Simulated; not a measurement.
# Magnetic state of EuP2Rh2 from several starts, part 2 of 2

Wanted: the moments of EuP2Rh2 and the energy of each order that was tried.

Plane-wave spin-polarised DFT; first run at PBEsol with U = 6 eV on Eu f; each input names its own settings.

So far, largest site moment (μB): step 2 (order 1, typed as ferro +) 6.82; step 3 (order 2, typed as antiferro q=(0,0,1/2) +−) 6.82.

In doubt: couplings from runs with rigid moments are approximate, which bears on exchange couplings and what follows from them.

### 4. Start 3: antiferro q=(1/2,1/2,1/2) +− (continued)

Level of this step: PBEsol with U = 6 eV on Eu f; plane-wave spin-polarised DFT, collinear, default PAW files, self-consistent single point.

Site moment by atom:

```
atom  site moment (μB)
 Eu1              6.82
 Eu2             -6.82
  P3              0.01
  P4             -0.01
  P5              0.01
  P6             -0.01
 Rh7              0.00
 Rh8              0.00
 Rh9              0.00
Rh10              0.00
```

The run ends antiferromagnetic, with moments up to 6.82 μB, 0.901 meV an atom below the first run in free energy.

### 5. Order 4, typed as antiferro q=(0,1/2,0) +−

This order needs a doubled cell of 10 atoms.

This run holds the same structure in another cell (a 11.428 → 5.714 Å, b 9.912 → 11.428 Å, c 4.022 → 5.714 Å, α 90.0 → 138.8°, β 69.4 → 138.8°, γ 29.8 → 59.7°).

input.yaml

```yaml
crystal:
  lattice:
    - [-2.01094095, 2.01094095, 4.95597432]
    - [4.0218819, -4.0218819, 9.91194864]
    - [2.01094095, 2.01094095, -4.95597432]
  atoms:
    - { symbol: Eu, position: [0.0, 0.0, 0.0], spin: 7.0 }
    - { symbol: Eu, position: [0.0, 0.5, 0.0], spin: -7.0 }
    - { symbol: P, position: [0.61562179, 0.307810895, 0.0] }
    - { symbol: P, position: [0.61562179, 0.807810895, 0.0] }
    - { symbol: P, position: [0.38437821, 0.192189105, 0.0] }
    - { symbol: P, position: [0.38437821, 0.692189105, 0.0] }
    - { symbol: Rh, position: [0.75, 0.125, 0.5] }
    - { symbol: Rh, position: [0.75, 0.625, 0.5] }
    - { symbol: Rh, position: [0.25, 0.375, 0.5] }
    - { symbol: Rh, position: [0.25, 0.875, 0.5] }
magnetization:
  spin_polarized: true
kpoints:
  mp_grid: { grid: [12, 6, 12] }
hamiltonian:
  xc: pbesol
  hubbard:
    sites: [{ species: Eu, l: f, u_eff: 6.0 }]
    projectors: ortho-atomic
scf:
  occupations: { method: fermi_dirac, width: 0.1 }
  lower_state_search: "off"
checkpoint:
  write: ground.run
  compress: false
  write_wavefunctions: false
  write_every: 100000
```

Launch:

```bash
$ dft run input.yaml --threads 4 --pin off --max-ram 8192MiB --backend cpu --events-out ev --progress --plain --runs-dir out
```

Numbers of over 12 decimals in the logs are rounded to 6 here.

The program printed:

```text
[...]
Crystal: 10 atoms, lattice volume = 160.331 Å³
Basis set: ecut = 420 eV, 3165 PW (Γ), FFT grids on a1+a3, a2+2a3, a3
Bands: 82, of which v1, the nominal top of the filled ones, is band 61 counted from 1 (60 counted from 0)
Symmetry: 4 space group operations
[...]
k-points: 242 of 864
[...]
Starting moments: Σ|m| = 14 μB on 2 of 10 sites
[...]
Free energy (F): -45653.692619 eV
[...]
Internal energy: -45653.498444 eV  (E = F + TS)
E sigma→0 (E₀):  -45653.595532 eV
Entropy (-TS):   -0.194175 eV (-19.417 meV/atom)
Fermi energy:    16.632889 eV
[...]
Occupation matrices written to <dir>
[key lines of the parts left out:]
SCF converged after 14 iterations
Magnetization: 0.0000 μB (61.0000 up, 61.0000 down)
```

Wall time 86 s (4 threads of Arm Neoverse V2, shared host); peak memory 4.3 GiB; 5.7 min of CPU time.

The run ends antiferromagnetic, with moments up to 6.83 μB, 0.907 meV an atom below the first run in free energy.

### 6. Energies of the orders

Lowest of the starts tried; no proof of the ground state. Ranking, by row:

```
                 typed order        final state  order kept  energy over the lowest (meV an atom)  energy (meV a magnetic atom)  largest moment (μB)  net moment (μB a cell)  atoms
    antiferro q=(0,1/2,0) +-  antiferromagnetic         yes                                     0                             0                6.825                       0     10
antiferro q=(1/2,1/2,1/2) +-  antiferromagnetic         yes                                 0.006                          0.03                6.823                       0     10
    antiferro q=(0,0,1/2) +-  antiferromagnetic         yes                                 0.696                         3.478                 6.82                       0     10
                     ferro +      ferromagnetic         yes                                 0.907                         4.535                6.822                   6.959      5
```

### 7. Against a Heisenberg model

Couplings from a run on the lowest state (rigid moments), the nearest shells, then any above a tenth of the largest J:

```
 pair  distance (Å)  mean J (meV)  range within the shell (meV)
Eu–Eu          4.02         0.148                         0.093
Eu–Eu          5.69        -0.396                             0
Eu–Eu          5.71        -0.266                             0
Eu–Eu          8.04       -0.0318                             0
Eu–Eu          8.06        0.0149                             0
Eu–Eu          8.99        0.0150                             0
Eu–Eu          9.87      -0.00418                             0
Eu–Eu          9.91        0.0456                             0
```

With E = −Σ J e·e over ordered pairs, summed pair by pair out to 11.39 Å, the orders cost (meV a magnetic atom):

```
                 typed order  self-consistent  from the couplings
    antiferro q=(0,1/2,0) +-              0.0                 0.0
antiferro q=(1/2,1/2,1/2) +-              0.0                 0.7
    antiferro q=(0,0,1/2) +-              3.5                 3.8
                     ferro +              4.5                 4.5
```

### 8. Results

| Quantity | Value |
| --- | --- |
| lowest state found | antiferromagnetic (typed antiferro q=(0,1/2,0) +−) |
| largest site moment in that state | 6.83 μB |
| net moment a cell in that state | 0 μB |
| next state | antiferromagnetic, 0.0304 meV a magnetic atom higher |

Of the runs that finished, the antiferromagnetic state from the start «antiferro q=(0,1/2,0) +−» lies lowest, with moments up to 6.83 μB, 0.030 meV a magnetic atom below the next, another antiferromagnetic state. The two lowest states lie so close that the mesh, the functional or spin–orbit coupling could swap them. The moments on Eu change by no more than 1 % between the orders, so they keep their size. A coupling run on the lowest state with moments reads a negative rotation (-1.9 meV a cell at q = (0.25, 0.33, -0.25) of its cell, a point of a coarse mesh), so another order, collinear or not, may lie lower; for orders in the ranking the self-consistent energies outweigh this reading. The couplings rank the orders as the self-consistent runs do; the largest miss is 0.672 meV, on an order at 0.0304 meV. These are free energies at a smearing of 0.1 eV; extrapolated to zero width the step to the next state is 0.496 meV a magnetic atom.

**Limits.** Only free energies at a smearing of 0.1 eV are compared; with states at the Fermi level the differences shift at zero width. Only 4 distinct end states were reached, which is no proof of the ground state: further patterns and wavevectors are not in the ranking. The cell is a computed entry of a database, at its computed volume; whether it is the phase that this substance takes at low temperature was not checked, so the results belong to this structure alone. The program's own search for lower states was off in the run that this rests on. The 4f shell is half filled, so it carries no orbital moment to first order.

[Logs and program files are shortened in this print: banners, set-up blocks, solver, clock and traceback lines can be left out without a mark of their own.]

[Logs are printed without paths, hosts, clocks, repeated set-up lines and the standing remarks that a program may print on its own settings, such as how far it seeks lower states.]

[Hosts, paths, dates, database ids (printed as entryN), source tags and the programs' standing remarks are cut or masked in the printed files.]

[Where a cell is said to come from a database of computed structures, the database is the Materials Project.]
